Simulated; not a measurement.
# Charge state +1 of H_O in MgO (Fm-3m), part 2 of 2

How does the lattice of MgO (Fm-3m) respond to H_O at charge +1, and which states lie at the filling edge? The model is a cell of 54 host atoms with 1 O taken out and 1 H put in.

Plane-wave PAW DFT, PBEsol; relaxation and single points of a defect supercell at fixed charge in a uniform background.

So far: Set-up; Relaxation, PBEsol.

## (3) Levels and charges at this geometry

Level of this step: plane-wave PAW DFT, PBEsol; single point of a charged defect supercell on the structure relaxed with PBEsol.

This run also reports how far each state near the gap is spread.

The input, qp1.point/input.yaml:

```yaml
crystal:
  checkpoint: "../qp1.relax_smeared.run"
  host: checkpoint
total_charge: 1
basis:
  ecutwfc: 420
  xc_grid: 2
hamiltonian:
  xc: pbesol
kpoints:
  mp_grid: { grid: [1, 1, 1] }
scf:
  occupations: { method: fermi_dirac, width: 0.01 }
  max_iter: 60
output:
  forces: true
  eigenvalues: true
  charged_corrections:
    epsilon: 3.25
    static_epsilon: 10.37
    defect_position: [0.5, 0.5, 0.5]
  eigenstates: { localisation: true }
  populations: true
  band_densities: [{ bands: [v1, v1] }, { bands: [c1, c1] }]
  write_density: true
  write_potential: true
  volumetric_format: npy
checkpoint:
  read: "../qp1.relax_smeared.run"
  write: "../qp1.point.run"
  compress: false
  write_wavefunctions: false
  write_every: 100000
```

Started as:

```console
> dft run input.yaml --threads 4 --pin off --max-ram 7536MiB --backend cpu --events-out ev --progress --plain --runs-dir out
```

Numbers of over 12 decimals in the logs are rounded to 6 here.

The program printed:

```text
[...]
Warning: the atoms were moved onto the symmetric positions of the space group found under crystal.symmetry.tolerance 1.0e-5 (fractional; [...]
Warning: checkpoint.read: the run can stay near the saved state's solution: 51 site(s) moved relative to the saved geometry (max |Δs| = 5.254e-6 fractional); [...]
crystal.checkpoint: the structure is that of <dir>, a `relax` run, at its step 5: its result, under pbesol at a charge of 1 e; 54 atoms read, 0 with a starting moment; crystal.structure_sha256 for this input is
[...]
Crystal: 54 atoms, lattice volume = 505.257 Å³
Basis set: ecut = 420 eV, 9841 PW (Γ), exchange–correlation on 120×120×120 points (8 copies of the dense FFT grid, shifted against one another)
Bands: 267, of which v1, the nominal top of the filled ones, is band 213 counted from 1 (212 counted from 0)
Symmetry: 48 space group operations
[...]
k-points: 1
[...]
iter 1 solved again at ethr=2.04e-8 eV; its pass at ethr=3.10e-3 eV (dr2=8.70e-5 eV) is discarded
[...]
SCF iter   3: F=-66309.405864 eV  HF=-66309.405864 eV  |F-HF|=1.08e-9  |Δ(HF+E_count)|=  5.97e-10  Δρ=9.16e-7  dr2=3.85e-9  ethr=2.76e-12  ⟨swp⟩=5.0  Hψ=1386  notcnv=0
SCF 1 converged in 3 iterations: F = -66309.405864 eV  dr2 = 3.85e-9
[...]
SCF converged after 3 iterations
Free energy (F): -66309.405864 eV
[...]
Internal energy: -66309.405864 eV  (E = F + TS)
E sigma→0 (E₀):  -66309.405864 eV
Fermi energy:    10.357338 eV
[...]
--- Forces (eV/Å), atoms counted from 1 ---
  atom   1  Mg     0.00000000    -0.00000000    -0.00000000
  atom   2  O      0.00005745     0.00005745     0.00005745
  [... 25 atoms left out ...]
  atom  28  H     -0.00000000     0.00000000    -0.00000000
  atom  29  Mg     0.00000000    -0.00000000    -0.00032597
  [... 3 atoms left out ...]
  atom  33  Mg     0.00000000    -0.00032597    -0.00000000
  [... 1 atom left out ...]
  atom  35  Mg     0.00032597    -0.00000000    -0.00000000
  [... 4 atoms left out ...]
  atom  40  O      0.00022788    -0.00022788     0.00000000
  [... 3 atoms left out ...]
  atom  44  O      0.00022788     0.00000000    -0.00022788
  atom  45  Mg    -0.00032597     0.00000000    -0.00000000
  atom  46  O      0.00000000    -0.00022788    -0.00022788
  atom  47  Mg     0.00000000     0.00032597     0.00000000
  [... 3 atoms left out ...]
  atom  51  Mg     0.00000000     0.00000000     0.00032597
  [... 3 atoms left out ...]
  max |Σ_I F_I| component: 1.90e-19 eV/Å
--- Charged-cell corrections in eV (Makov–Payne, q = +1.000 e, ε = 3.250 of the electrons, 10.370 with the ions) ---
[...]
E_corr1          = +0.803355  (monopole, q²α_M/2εL)
  F Makov-Payne    = n/a  (the rows are of the electrons' constant alone; dft place-levels tells what screens the charge)
[...]
--- Band table (eV) ---
[...]
--- Löwdin populations: 54 sites ---
  site symbol       q [e]
     0     Mg      8.4678
     1      O      7.3726
  [... 25 atoms left out ...]
    27      H      1.6100
    28     Mg      8.4910
  [... 3 atoms left out ...]
    32     Mg      8.4910
  [... 1 atom left out ...]
    34     Mg      8.4910
  [... 4 atoms left out ...]
    39      O      7.3660
  [... 3 atoms left out ...]
    43      O      7.3660
    44     Mg      8.4910
    45      O      7.3660
    46     Mg      8.4910
  [... 3 atoms left out ...]
    50     Mg      8.4910
  [... 3 atoms left out ...]
  spilling = 0.008974 (of n_electrons = 426.000000)
--- Band densities, each state counted as filled ---
  window                                       electrons  max residual (eV)  cut levels
  bands: [v1, v1]                               2.000000            8.4e-10           1
  bands: [c1, c1]                               2.000000             5.6e-6           0
```

Run time: 3 s. Hardware: 4 threads of Intel Xeon Platinum 8488C (Sapphire Rapids), shared host; peak memory 0.78 GiB.

States next to the filling edge at the first k-point, on the run's own zero (eigenstates.tsv). The participation number counts the atoms that a state is spread over, of 54; bands count from 0.

| spin | band | energy (eV) | occupation | participation | largest share on | share |
| --- | --- | --- | --- | --- | --- | --- |
| both | 207 | 7.507 | 2.00 | 14.5 | O2 | 0.13 |
| both | 208 | 7.507 | 2.00 | 15.4 | O20 | 0.11 |
| both | 209 | 7.507 | 2.00 | 14.6 | O8 | 0.13 |
| both | 210 | 7.905 | 2.00 | 27.0 | O2 | 0.06 |
| both | 211 | 7.905 | 2.00 | 27.2 | O4 | 0.05 |
| both | 212 | 7.905 | 2.00 | 27.2 | O20 | 0.05 |
| both | 213 | 12.799 | 0.00 | 53.2 | O6 | 0.02 |
| both | 214 | 14.427 | 0.00 | 11.2 | H28 | 0.24 |
| both | 215 | 14.427 | 0.00 | 11.1 | H28 | 0.24 |
| both | 216 | 14.427 | 0.00 | 11.1 | H28 | 0.24 |
| both | 217 | 15.439 | 0.00 | 43.1 | O4 | 0.04 |

Under PBEsol at the zone centre alone, the highest filled state is spread over 27 of 54 atoms, and the lowest empty one, 4.89 eV above it, is spread over 53 of 54 atoms.

Valence electrons by atom (Löwdin), nearest atoms first, with the excess over far atoms of the same element, which can also hold differences between inequivalent host sites (the log counts sites from 0):

| atom | distance from the centre (Å) | electrons | excess |
| --- | --- | --- | --- |
| H28 | 0.01 | 1.610 | - |
| Mg47 | 2.20 | 8.491 | 0.016 |
| Mg45 | 2.20 | 8.491 | 0.016 |
| Mg51 | 2.20 | 8.491 | 0.016 |
| Mg29 | 2.20 | 8.491 | 0.016 |
| Mg35 | 2.21 | 8.491 | 0.016 |
| Mg33 | 2.21 | 8.491 | 0.016 |
| O40 | 2.95 | 7.366 | -0.010 |

Smooth density of the highest filled band in the ac plane at fractional y = 0.500, through the centre, with atoms of O and H within 0.45 Å of it.

Ten steps, logarithmic in the rise over the least value, from '_' (0.000 Å⁻³) to '@' (0.091 Å⁻³), each cell a mean:
```
____......________......__________..::--::..______
__..--====::..____::====--..______::==++++==::____
__::==**##++--____--++##**++::____::++##%%##++::__
__::++%%@@%%++::__::++%%%%%%++::__..==##@@@@##==..
__..==##%%##++::____--**##%%##==..__::++%%@@%%++::
____::==**++==::..__..::==****==::__..--++####++--
______..::--::....____....::--::..______::--==--::
____________....__________....____________......__
__..::::..________________________..::::::________
__::==++==::______________________..--++++--..____
__::++%%##==::____________________..==**%%**--..__
__..==##%%**--..__________________..--++%%%%++::__
____::**%%%%++::..__________________..==##%%##--..
____..--**##++::..____________________::++****==..
______..::==--::________________________..--==--..
__________......____________________________....__
..::--::..________..::::....______....::::..______
..--++**++--..__..::====--::..____..::==++==::____
..==##%%%%**--..__::++####++--..__..--++####++::__
__--**@@@@%%++::__..++%%%%%%**::__..--**%%%%##--__
__::++##@@@@**--..__::++##%%##==..__::++%%%%**==..
____::==**##**--..____::--++++==::____::++++==--..
______..--====::..______..::::::..______..::::..__
__________......__________________________________
```
Columns run along a (8.9 Å), rows up along c (8.9 Å). Atoms in or near the plane, at fractional coordinates: O at (0.17, 0.17), O at (0.17, 0.50), O at (0.17, 0.83), O at (0.50, 0.17), H at (0.50, 0.50), O at (0.50, 0.83), O at (0.83, 0.17), O at (0.83, 0.50), O at (0.83, 0.83).

Smooth density of the lowest empty band in the ac plane at fractional y = 0.500, through the centre, with atoms of O and H within 0.45 Å of it.

Values in units of 1e-2 Å⁻³, 13 rows by 16 columns, each cell a mean:
```
0.2 0.1 0.2 0.4 0.6 0.4 0.1 0.2 0.2 0.3 0.4 0.2 0.2 0.2 0.4 0.4
0.2 0.8 3.7 0.8 0.3 0.4 0.1 2.4 2.7 0.2 0.4 0.1 1.3 2.7 0.4 0.3
0.4 0.3 1.6 0.9 0.1 0.3 0.2 0.5 1.7 0.4 0.3 0.4 0.5 2.8 1.3 0.1
0.5 0.6 0.3 0.1 0.0 0.1 0.1 0.1 0.0 0.1 0.3 0.6 0.4 0.2 0.1 0.2
0.3 0.3 0.3 0.3 0.1 0.0 0.1 0.1 0.0 0.1 0.3 0.3 0.3 0.3 0.4 0.4
0.1 0.5 1.1 0.2 0.1 0.0 0.4 1.7 1.1 0.1 0.1 0.1 0.4 1.2 0.3 0.3
0.2 0.6 4.0 1.2 0.0 0.0 0.2 2.7 4.5 0.9 0.0 0.0 0.3 3.5 2.0 0.1
0.3 0.3 0.3 0.3 0.1 0.2 0.1 0.2 0.9 0.5 0.0 0.1 0.1 0.3 0.4 0.1
0.4 0.3 0.3 0.4 0.4 0.4 0.2 0.1 0.0 0.0 0.0 0.1 0.2 0.3 0.4 0.4
0.3 0.2 0.5 0.3 0.5 0.4 0.1 0.1 0.1 0.1 0.2 0.0 0.1 0.2 0.3 0.6
0.3 0.5 3.7 2.0 0.2 0.4 0.1 2.3 2.2 0.2 0.3 0.2 0.5 3.1 1.1 0.3
0.4 0.2 0.8 1.3 0.1 0.3 0.3 0.6 2.2 0.4 0.3 0.5 0.2 1.7 1.4 0.1
0.3 0.4 0.3 0.2 0.3 0.4 0.4 0.2 0.1 0.1 0.4 0.6 0.5 0.3 0.2 0.1
```
Columns run along a (8.9 Å), rows up along c (8.9 Å). Atoms in or near the plane, at fractional coordinates: O at (0.17, 0.17), O at (0.17, 0.50), O at (0.17, 0.83), O at (0.50, 0.17), H at (0.50, 0.50), O at (0.50, 0.83), O at (0.83, 0.17), O at (0.83, 0.50), O at (0.83, 0.83).

Electrostatic potential energy in the ac plane at fractional y = 0.500, through the centre, with atoms of O and H within 0.45 Å of it. With pseudopotentials it is smooth inside the atoms' cores, unlike the true potential.

Values in eV, 13 rows by 16 columns, each cell a mean:
```
 11  10   9  10   9  10  11   8  10  10  10  11   8   9  10   9
 11  -3 -26  -8  10  11   5 -24 -16   8  10  10 -16 -25   1  10
 10   7 -19 -27   4  11  10 -11 -29  -4  11  11   0 -26 -17  11
 10  10  10   6  10  10  10  10   7   9  11   9  10   9   8  11
 11  11  11  11  10  10  10  10  10  10  10  11  10  11  10  10
 11   1 -15   2  10  10  10   4   7  10  10  10 -10 -10   8  10
 11   3 -29 -28   6  11  10  -3 -17   9  10  11 -11 -34 -13  11
 10  10   6  -3   8  10  10  10   9  10  10  10  10   0   0  11
 10  10  11  11  10  10  10  11  10  10  10  10  11  11  10  10
 11   5  -1   9  10  10   9  -3   5  10  10  11  -1   1  10   9
 11  -3 -33 -20   9  11   7 -27 -30   2  11  10 -17 -33  -7  11
 10  10  -6 -16   7  10  10   3 -15   0  11  10   7 -11  -8  11
 10  10  11  11  11  10  10  10  11  11  11  10  10  11  10  11
```
Columns run along a (8.9 Å; values clipped at the 3rd and 97th percentile), rows up along c (8.9 Å). Atoms in or near the plane, at fractional coordinates: O at (0.17, 0.17), O at (0.17, 0.50), O at (0.17, 0.83), O at (0.50, 0.17), H at (0.50, 0.50), O at (0.50, 0.83), O at (0.83, 0.17), O at (0.83, 0.50), O at (0.83, 0.83).

From the caveats of place-levels on the PBEsol run of this state at the zone centre alone, each cut to its opening words:

- charge +1: it parts from the run at its places by a charge that spreads by about 2.7 Å along one vector (1.3 Å or more is wide), by its potential at epsilon 3.25, taken [...]
- charge +1: its only k-point is the zone centre, where a defect's energies can be off by tenths of an eV or more
- charge +1: its alignment with the host at atomic sites is doubtful: the cell is too small to show whether the defect's potential has decayed: take a larger one

## (4) What came out

```
charge                                                                 : +1
total moment                                                           : none, the run has no spin polarisation
energy gained in the first finished relaxation of this state as set up : 1.54 eV, from the randomly displaced start
largest displacement from the ideal sites                              : 0.10 Å
neighbours of H28                                                      : Mg 2.20, Mg 2.20, Mg 2.20, Mg 2.20, Mg 2.20, Mg 2.20 Å
move of H28 off its site                                               : 0.00 Å
highest filled state at the first k-point                              : spread over 27 of 54 atoms
lowest empty state at the first k-point                                : 4.89 eV above it, spread over 53 of 54 atoms
```

In words: At charge +1 the cell relaxes by 1.54 eV from its start (a figure that depends in part on that start) in its first finished relaxation; after the last one (PBEsol) atoms stand up to 0.10 Å from the ideal sites; at the first k-point the highest filled state is spread over 27 of 54 atoms and the lowest empty one lies 4.89 eV above it. place-levels (PBEsol) holds charge +1 at 0 μB. The energy fell by 1.543 eV from the randomly displaced start; against the sites as typed, Mg47 ends farthest off, by 0.10 Å, once the mean shift is taken out. Against a neutral run at the same places, place-levels reads the difference in charge as wide (2.72 Å where it is widest against the cell, wide from 1.26 Å); the carrier so read can be that of either run. Keep in mind: sampling at the zone centre alone can move energies of charged and open-shell states by tenths of an eV or more in cells of this size; the images are only 8.9 Å apart; PBEsol makes the gap too small and tends to spread out bound carriers.

[Logs are printed without paths, hosts, clocks, repeated set-up lines and the standing remarks that a program may print on its own settings, such as how far it seeks lower states.]

[Hosts, paths, dates, database ids (printed as entryN), source tags and the programs' standing remarks are cut or masked in the printed files.]

[A defect's name tells the site on which it was built; relaxed atoms can leave that site.]

[For some hosts the program warned that the k-mesh of the response run may be too coarse for force constants and the static dielectric constant; such warnings are not shown here.]
